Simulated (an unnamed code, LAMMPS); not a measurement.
# Squeezing and shearing Zn15Cd21S36 with crystalline order left by the classical run (72 atoms)

Aim: relax Zn15Cd21S36 with crystalline order left by the classical run (72 atoms), then change its volume and shape to read moduli from the stress.

Method: Kohn-Sham DFT, PBE, PAW (set soft_1), plane waves, in the unnamed code.

## 1. The starting structure

The cell holds 72 atoms: 15 Zn, 21 Cd and 36 S. Cell: a = 11.910 Å, b = 11.910 Å, c = 11.910 Å, α = 90.0°, β = 90.0°, γ = 90.0°. 72 atoms (15 Zn, 21 Cd, 36 S) placed at random at 4.42 g/cm³, melted at 2500 K for 10 ps at fixed volume with the Stillinger-Weber II-VI potential (Zhou et al., Phys. Rev. B 88, 085309 (2013)). Quenched from 2500 K to 500 K at 6 K/ps and fixed volume, held 5 ps.

Limits known from the start: The quench rate of 6 K/ps is orders of magnitude faster than experiment, which tends to freeze in extra defects. The starting topology of bonds comes from the classical model, and needn't be the one that DFT or experiment would give. Sampling is at Γ alone.

## 2. Single point at the start

A single point comes first, to see the forces before anything moves.

input.yaml reads:

```yaml
crystal:
  lattice:
    - [11.9098, 0.0, 0.0]
    - [0.0, 11.9098, 0.0]
    - [0.0, 0.0, 11.9098]
  atoms:
    - { symbol: Zn, position: [0.37142, 0.9542, 0.92429] }
    - { symbol: Zn, position: [0.03984, 0.28353, 0.93482] }
    - { symbol: Zn, position: [0.53458, 0.11276, 0.1853] }
    - { symbol: Zn, position: [0.0374, 0.28069, 0.42765] }
    - { symbol: Zn, position: [0.51986, 0.45461, 0.17779] }
    - { symbol: Zn, position: [0.68331, 0.62199, 0.42056] }
    - { symbol: Zn, position: [0.37234, 0.62449, 0.93902] }
    - { symbol: Zn, position: [0.36873, 0.62493, 0.42066] }
    - { symbol: Zn, position: [0.37745, 0.93893, 0.44118] }
    - { symbol: Zn, position: [0.53009, 0.79224, 0.17561] }
    - { symbol: Zn, position: [0.21089, 0.78092, 0.18974] }
    - { symbol: Zn, position: [0.52839, 0.11258, 0.69452] }
    - { symbol: Zn, position: [0.19557, 0.44466, 0.17882] }
    - { symbol: Zn, position: [0.86092, 0.77761, 0.17939] }
    - { symbol: Zn, position: [0.70309, 0.62935, 0.93277] }
    - { symbol: Cd, position: [0.20345, 0.78315, 0.68614] }
    - { symbol: Cd, position: [0.69395, 0.94151, 0.43089] }
    - { symbol: Cd, position: [0.71396, 0.28836, 0.93753] }
    - { symbol: Cd, position: [0.35879, 0.29193, 0.42307] }
    - { symbol: Cd, position: [0.85011, 0.46364, 0.18317] }
    - { symbol: Cd, position: [0.52638, 0.79112, 0.68586] }
    - { symbol: Cd, position: [0.21021, 0.45282, 0.67526] }
    - { symbol: Cd, position: [0.03441, 0.94842, 0.9387] }
    - { symbol: Cd, position: [0.86523, 0.77309, 0.69405] }
    - { symbol: Cd, position: [0.86537, 0.45242, 0.68118] }
    - { symbol: Cd, position: [0.69903, 0.95683, 0.94067] }
    - { symbol: Cd, position: [0.37392, 0.28272, 0.93034] }
    - { symbol: Cd, position: [0.20438, 0.10855, 0.18618] }
    - { symbol: Cd, position: [0.68296, 0.29338, 0.43988] }
    - { symbol: Cd, position: [0.86015, 0.12391, 0.1855] }
    - { symbol: Cd, position: [0.20328, 0.12182, 0.67537] }
    - { symbol: Cd, position: [0.85854, 0.11365, 0.69163] }
    - { symbol: Cd, position: [0.03885, 0.61205, 0.92831] }
    - { symbol: Cd, position: [0.52985, 0.45852, 0.68712] }
    - { symbol: Cd, position: [0.03648, 0.93334, 0.43537] }
    - { symbol: Cd, position: [0.03483, 0.61506, 0.42339] }
    - { symbol: S, position: [0.20229, 0.28009, 0.81268] }
    - { symbol: S, position: [0.54136, 0.27838, 0.80055] }
    - { symbol: S, position: [0.21622, 0.61202, 0.29107] }
    - { symbol: S, position: [0.20398, 0.96071, 0.80132] }
    - { symbol: S, position: [0.36179, 0.77765, 0.54808] }
    - { symbol: S, position: [0.38212, 0.10326, 0.55422] }
    - { symbol: S, position: [0.8624, 0.9431, 0.30798] }
    - { symbol: S, position: [0.03317, 0.11749, 0.06492] }
    - { symbol: S, position: [0.03202, 0.77849, 0.57013] }
    - { symbol: S, position: [0.36726, 0.45972, 0.53773] }
    - { symbol: S, position: [0.3818, 0.11282, 0.05639] }
    - { symbol: S, position: [0.21289, 0.61379, 0.80824] }
    - { symbol: S, position: [0.36167, 0.79694, 0.05485] }
    - { symbol: S, position: [0.52194, 0.95285, 0.29853] }
    - { symbol: S, position: [0.88522, 0.28858, 0.80985] }
    - { symbol: S, position: [0.21886, 0.93545, 0.3153] }
    - { symbol: S, position: [0.67946, 0.47091, 0.05422] }
    - { symbol: S, position: [0.86596, 0.94303, 0.81979] }
    - { symbol: S, position: [0.52427, 0.61899, 0.83143] }
    - { symbol: S, position: [0.6972, 0.4629, 0.54726] }
    - { symbol: S, position: [0.19264, 0.29045, 0.29483] }
    - { symbol: S, position: [0.85043, 0.6312, 0.31288] }
    - { symbol: S, position: [0.69622, 0.12428, 0.06546] }
    - { symbol: S, position: [0.04019, 0.44223, 0.54768] }
    - { symbol: S, position: [0.53815, 0.95399, 0.81271] }
    - { symbol: S, position: [0.35882, 0.44985, 0.0578] }
    - { symbol: S, position: [0.04799, 0.77306, 0.0755] }
    - { symbol: S, position: [0.69894, 0.7692, 0.56274] }
    - { symbol: S, position: [0.86152, 0.60721, 0.82022] }
    - { symbol: S, position: [0.52316, 0.61924, 0.29795] }
    - { symbol: S, position: [0.86516, 0.29151, 0.32168] }
    - { symbol: S, position: [0.04169, 0.43626, 0.05773] }
    - { symbol: S, position: [0.69099, 0.78701, 0.07146] }
    - { symbol: S, position: [0.67866, 0.11718, 0.57488] }
    - { symbol: S, position: [0.02664, 0.12085, 0.55342] }
    - { symbol: S, position: [0.52438, 0.28113, 0.29186] }
kpoints:
  mp_grid: { grid: [1, 1, 1] }
hamiltonian:
  xc: pbe
  pseudopotentials: { kind: paw, paw: { folder: soft_1 } }
scf:
  occupations: { method: gaussian, width: 0.05 }
output:
  forces: true
```

Launch:

```bash
$ dft run input.yaml --threads 4 --pin off --max-ram 8192MiB --backend cpu --events-out ev --progress --plain --runs-dir out
```

Numbers of over 12 decimals in the logs are rounded to 6 here.

What it wrote:

```text
Engine: dft, x86_64-unknown-linux-gnu
Pseudopotentials: kind: paw
Pseudopotential: Zn, paw, valence charge 12, recommended cutoff 420 eV (normal), soft_1/Zn.paw
Pseudopotential: Cd, paw, valence charge 20, recommended cutoff 420 eV (normal), soft_1/Cd.paw
Pseudopotential: S, paw, valence charge 6, recommended cutoff 420 eV (normal), soft_1/S.paw
Functional definition: PBE
  parameter kappa = 0.804
  parameter beta = 0.066725
  exchange = pbe_x(kappa = kappa, mu = beta*pi^2/3)
  correlation = pbe_c(beta = beta)
Crystal: 72 atoms, lattice volume = 1689.326 Å³
Basis set: ecut = 420 eV, 33059 PW (Γ), exchange–correlation on 160×160×160 points (8 copies of the dense FFT grid, shifted against one another)
Bands: 480, of which v1, the nominal top of the filled ones, is band 408 counted from 1 (407 counted from 0)
Symmetry: 1 space group operations
Space group: P1 (ITA 1), of the structure as read, at distance tolerance 1.2e-4 Å
k-points: 1
Non-local potential: Zn, projectors of the file, l = 0: 2, l = 1: 2, l = 2: 3, l = 3: 1
Non-local potential: Cd, projectors of the file, l = 0: 3, l = 1: 2, l = 2: 2, l = 3: 1
Non-local potential: S, projectors of the file, l = 0: 2, l = 1: 2, l = 2: 1
PAW form: soft (Blöchl's): semilocal exchange-correlation on the pseudo side does not see the compensation charge
PAW one-centre angular grid: Zn, 590 points (default); XC on 64 Gauss nodes
PAW one-centre angular grid: Cd, 590 points (default); XC on 64 Gauss nodes
PAW one-centre angular grid: S, 110 points (default); XC on 64 Gauss nodes
Initial density: superposition of atomic densities (chi_scale 0.1, normalization cell, long waves kept (reshape's long-wave potential 0.27 eV rms))
Initial wavefunctions: pseudopotential atomic-orbital guess
Functional: x = pbe(κ = 0.804, μ = 0.219515), c = pbe(β = 0.066725)
SCF iter   1: F=—  HF=-255654.964421 eV  |F-HF|=—  |Δ(HF+E_count)|=         —  Δρ=3.25e-2  dr2=1.71e1  ethr=3.10e-3  ⟨swp⟩=6.0  Hψ=1921  notcnv=0  defer=37
preconditioner: auto → Resta (q_TF=auto, 2.417 Å⁻¹)  ε∞=5.6  [insulator: Δε(μ)=1.246 eV  Ē_g=10.767 eV  σ=0.050 eV  W_gap=1.00  n_scr=388 (ndim 8)  ℏωp=23.0 eV  f_vac=0.032  D(μ)=0.00/eV (n_scr^D=0)  ε∞_Penn≈5.6]
SCF iter   2: F=—  HF=-255651.211709 eV  |F-HF|=—  |Δ(HF+E_count)|=    3.75e0  Δρ=1.51e-2  dr2=4.00e0  ethr=2.09e-3  ⟨swp⟩=2.0  Hψ=849  notcnv=0  defer=63
SCF iter   3: F=—  HF=-255650.824713 eV  |F-HF|=—  |Δ(HF+E_count)|=   3.87e-1  Δρ=6.31e-3  dr2=5.45e-1  ethr=4.90e-4  ⟨swp⟩=5.0  Hψ=609  notcnv=0  defer=56
automatic band count: iteration 3 solves 473 bands in place of 480: the levels show a gap, and the empty bands left out lie too high to hold charge; the band table lists the bands solved (type scf.n_extra_bands for more)
SCF iter   4: F=—  HF=-255650.851284 eV  |F-HF|=—  |Δ(HF+E_count)|=   2.66e-2  Δρ=3.29e-3  dr2=1.17e-1  ethr=6.68e-5  ⟨swp⟩=2.0  Hψ=731  notcnv=0  defer=61
SCF iter   5: F=—  HF=-255650.843825 eV  |F-HF|=—  |Δ(HF+E_count)|=   7.46e-3  Δρ=9.77e-4  dr2=1.94e-2  ethr=1.43e-5  ⟨swp⟩=2.0  Hψ=599  notcnv=0  defer=61
SCF iter   6: F=—  HF=-255650.865774 eV  |F-HF|=—  |Δ(HF+E_count)|=   2.19e-2  Δρ=3.51e-4  dr2=2.52e-3  ethr=2.38e-6  ⟨swp⟩=2.0  Hψ=867  notcnv=0  defer=61
SCF iter   7: F=—  HF=-255650.871419 eV  |F-HF|=—  |Δ(HF+E_count)|=   5.65e-3  Δρ=1.44e-4  dr2=2.42e-4  ethr=3.08e-7  ⟨swp⟩=2.0  Hψ=736  notcnv=0  defer=61
SCF iter   8: F=—  HF=-255650.871442 eV  |F-HF|=—  |Δ(HF+E_count)|=   2.37e-5  Δρ=9.34e-5  dr2=8.06e-5  ethr=2.96e-8  ⟨swp⟩=2.0  Hψ=736  notcnv=0  defer=61
SCF iter   9: F=—  HF=-255650.871090 eV  |F-HF|=—  |Δ(HF+E_count)|=   3.53e-4  Δρ=2.49e-5  dr2=7.40e-6  ethr=9.88e-9  ⟨swp⟩=2.0  Hψ=595  notcnv=0  defer=61
SCF iter  10: F=—  HF=-255650.871103 eV  |F-HF|=—  |Δ(HF+E_count)|=   1.36e-5  Δρ=6.93e-6  dr2=7.99e-7  ethr=9.07e-10  ⟨swp⟩=2.0  Hψ=736  notcnv=0  defer=61
SCF iter  11: F=—  HF=-255650.871105 eV  |F-HF|=—  |Δ(HF+E_count)|=   1.20e-6  Δρ=3.33e-6  dr2=1.47e-7  ethr=9.79e-11  ⟨swp⟩=2.0  Hψ=775  notcnv=0  defer=61
SCF iter  12: F=-255650.871105 eV  HF=-255650.871105 eV  |F-HF|=3.07e-8  |Δ(HF+E_count)|=   7.70e-8  Δρ=2.32e-6  dr2=6.07e-8  ethr=1.23e-11  ⟨swp⟩=5.0  Hψ=1643  notcnv=0
SCF 1 converged in 12 iterations: F = -255650.871105 eV  dr2 = 6.07e-8
  greatest PAW one-centre occupation: 1.000 electrons in one spin orbital (limit 2), on the Cd atom at site 25 (counted from 0), in its partial waves of l = 0
SCF converged after 12 iterations
Free energy (F): -255650.871105 eV
Harris-Foulkes:  -255650.871105 eV  (|F-HF|=3.07e-8)
Internal energy: -255650.871105 eV  (E = F + TS)
E sigma→0 (E₀):  -255650.871105 eV
Fermi energy:    6.765050 eV
--- Per-component energies (eV) ---
  E_band       = -10889.607569
  E_kinetic    = 15241.708871
  E_local      = -121869.901562  (includes V_loc(G=0)·N_el)
  E_nonlocal   = 16075.373957
  E_hartree    = 52930.202910
  E_xc         = -7655.429867
  E_vxc        = -7846.280124  (∫ρ·V_xc dr)
  E_paw        = -136460.673557  (= ΣΔE_a)
  E_vpaw       = -18350.907440  (= ΣTr[D̂ρ^β])
  E_aug_tail   = 0.003437  (compensation charges beyond the density's cutoff)
  E_ewald      = -73912.155294
  E_smearing   = -0.000000  (= −TS)
  E_closure    = 0.000000  (closes the sum)
  Σ components = -255650.871105   (vs F -255650.871105, Δ=0.00e0)
--- Forces (eV/Å), atoms counted from 1 ---
  atom   1  Zn    -0.25921847     0.15031766     0.30863592
  atom   2  Zn     0.29351759    -0.29805313     0.11276172
  atom   3  Zn    -0.20721072     0.26065572    -0.20975973
  atom   4  Zn    -0.28279805    -0.03498303     0.00736563
  atom   5  Zn    -0.13304205    -0.16091256    -0.04195140
  atom   6  Zn    -0.01096965    -0.00482092     0.26496763
  atom   7  Zn    -0.87660292    -0.05740287     0.81846940
  atom   8  Zn    -0.12274767    -0.24651805    -0.02391155
  atom   9  Zn    -0.17838600     0.42963008    -0.34833748
  atom  10  Zn    -0.68369152    -0.09800665     0.30480053
  atom  11  Zn     0.06568803     0.06529998    -0.16415589
  atom  12  Zn    -0.22016612     0.10499980    -0.22422568
  atom  13  Zn     0.32717192     0.35885027    -0.30832245
  atom  14  Zn     0.32375888     0.44124298     0.21571242
[...]
atom  71  S      0.16717061     0.09065546    -0.51265262
  atom  72  S      0.45799169     0.34277580    -0.37234874
  max |Σ_I F_I| component: 1.10e-5 eV/Å
```

Elapsed: 16 s, on 4 threads of Intel Xeon Platinum 8488C (Sapphire Rapids), shared host; peak memory 2.4 GiB; 58 s of CPU time.

The r.m.s. force at the start is 0.41 eV/Å.

## 3. Cell and atoms relaxed

The cell is relaxed with the atoms, since the starting lattice needn't suit this functional.

input.yaml reads:

```yaml
crystal:
  lattice:
    - [11.9098, 0.0, 0.0]
    - [0.0, 11.9098, 0.0]
    - [0.0, 0.0, 11.9098]
  atoms:
    [... the 72 atom lines of step 2 ...]
kpoints:
  mp_grid: { grid: [1, 1, 1] }
hamiltonian:
  xc: pbe
  pseudopotentials: { kind: paw, paw: { folder: soft_1 } }
scf:
  occupations: { method: gaussian, width: 0.05 }
output:
  forces: true
relax:
  f_tol: 0.05
  max_steps: 150
  cell: {}
```

What it wrote:

```text
[...]
Crystal: 72 atoms, lattice volume = 1689.326 Å³
Basis set: ecut = 420 eV, 33059 PW (Γ), exchange–correlation on 160×160×160 points (8 copies of the dense FFT grid, shifted against one another)
Bands: 490, of which v1, the nominal top of the filled ones, is band 408 counted from 1 (407 counted from 0)
Symmetry: 1 space group operations
[...]
k-points: 1
[...]
SCF iter   1: F=—  HF=-255654.966381 eV  |F-HF|=—  |Δ(HF+E_count)|=         —  Δρ=3.25e-2  dr2=1.71e1  ethr=3.10e-3  ⟨swp⟩=7.0  Hψ=1990  notcnv=0  defer=43
[...]
SCF iter  11: F=—  HF=-255650.871105 eV  |F-HF|=—  |Δ(HF+E_count)|=   1.18e-6  Δρ=3.19e-6  dr2=1.36e-7  ethr=9.52e-11  ⟨swp⟩=2.0  Hψ=775  notcnv=0  defer=78
SCF iter  12: F=-255650.871105 eV  HF=-255650.871105 eV  |F-HF|=2.76e-8  |Δ(HF+E_count)|=   7.00e-8  Δρ=2.23e-6  dr2=5.51e-8  ethr=1.23e-11  ⟨swp⟩=5.0  Hψ=1660  notcnv=0
SCF 1 converged in 12 iterations: F = -255650.871105 eV  dr2 = 5.51e-8
[...]
relax step   1: F+E_penalty+E_count = -255650.87110469 eV  Δ(F+E_penalty+E_count) = +0.000e0 eV  max|allowed force component| = 1.171e0 eV/Å  Δτ_max = 0.0000 Å  P = +0.412 GPa  Ω = 1689.326 Å³  (12 SCF iters, dr2 threshold 1.00e-7 eV, accepted)
[...]
relax step   2: F+E_penalty+E_count = -255653.52483764 eV  Δ(F+E_penalty+E_count) = -2.654e0 eV  max|allowed force component| = 6.041e-1 eV/Å  Δτ_max = 0.1961 Å  P = -0.126 GPa  Ω = 1697.248 Å³  energy of the carried Pulay correction = -2.201e-3 eV  (9 SCF iters, dr2 threshold 7.20e-6 eV, accepted)
[...]
relax step   3: F+E_penalty+E_count = -255653.88430891 eV  Δ(F+E_penalty+E_count) = -3.595e-1 eV  max|allowed force component| = 6.987e-2 eV/Å  Δτ_max = 0.1188 Å  P = +0.015 GPa  Ω = 1690.724 Å³  energy of the carried Pulay correction = -3.898e-4 eV  (8 SCF iters, dr2 threshold 7.20e-6 eV, accepted)
[...]
relax step   4: F+E_penalty+E_count = -255653.89662214 eV  Δ(F+E_penalty+E_count) = -1.231e-2 eV  max|allowed force component| = 1.009e-2 eV/Å  Δτ_max = 0.0265 Å  P = -0.003 GPa  Ω = 1691.067 Å³  energy of the carried Pulay correction = -4.854e-4 eV  (7 SCF iters, dr2 threshold 3.05e-7 eV, accepted)
[...]
relax step   5: F+E_penalty+E_count = -255653.89595433 eV  Δ(F+E_penalty+E_count) = +6.678e-4 eV  max|allowed force component| = 1.010e-2 eV/Å  Δτ_max = 0.0000 Å  P = -0.007 GPa  Ω = 1691.067 Å³  stress off target by 1.38e-2 GPa  SCF on the basis re-selected at this cell (its energy is not comparable with the rows above)  (7 SCF iters)
basis re-selected at this cell: Δ(F+E_penalty+E_count) = +6.678e-4 eV, ΔP = -0.004 GPa vs the last step (what re-selecting the basis moved, of the pressure what is left beyond the Pulay correction that the steps carried, after the strain that the cell walked since its last selection, [...]
SCF converged after 7 iterations
Free energy (F): -255653.895954 eV
[...]
Internal energy: -255653.895954 eV  (E = F + TS)
E sigma→0 (E₀):  -255653.895954 eV
Fermi energy:    6.721377 eV
[...]
Σ components = -255653.895954   (vs F -255653.895954, Δ=0.00e0)
--- Forces (eV/Å), atoms counted from 1 ---
  atom   1  Zn    -0.00021975    -0.00083679     0.00522576
  atom   2  Zn    -0.00088542    -0.00198377     0.00103305
  atom   3  Zn    -0.00554030     0.00016291    -0.00286243
  atom   4  Zn     0.00408970    -0.00212008     0.00131232
[...]
atom  72  S     -0.00107685     0.00590497     0.00210008
  max |Σ_I F_I| component: 5.46e-7 eV/Å
--- Stress (GPa, compression-positive) ---
       -0.008570       0.001840      -0.000789
        0.001840      -0.010501       0.005211
       -0.000789       0.005211      -0.002378
  P = ⅓ Tr σ = -0.0071 GPa (-0.071 kbar)
--- Relaxed structure (4 steps of the walk, 4 accepted, 1 SCFs on fresh bases) ---
  F+E_penalty+E_count = -255653.89595433 eV   max|allowed force component| = 1.010e-2 eV/Å   (the final SCF, on the basis selected at the relaxed cell)
  cell:  # Å, volume = 1691.0673 Å³
    - [12.253111, -0.031872, -0.000202413]
    - [-0.031872, 12.241994, -0.000505372]
    - [-0.000202413, -0.000505372, 11.273669]
  atoms:
    - { symbol: Zn, position: [0.370286, 0.947371, 0.938716] }
    - { symbol: Zn, position: [0.036679, 0.287139, 0.935774] }
    - { symbol: Zn, position: [0.529180, 0.114125, 0.180921] }
    - { symbol: Zn, position: [0.035969, 0.287272, 0.431162] }
[...]
- { symbol: S, position: [0.531197, 0.284487, 0.286572] }
```

The job ended after 71 s (4 threads; peak memory 2.6 GiB; 4.4 min of CPU time).

The relaxation converged after 4 steps, with a largest force component of 0.010 eV/Å.

(Continued in part 2 of 3.)

[Logs are printed without paths, hosts, clocks, repeated set-up lines and the standing remarks that a program may print on its own settings, such as how far it seeks lower states.]

[Hosts, paths, dates, database ids (printed as entryN), source tags and the programs' standing remarks are cut or masked in the printed files.]
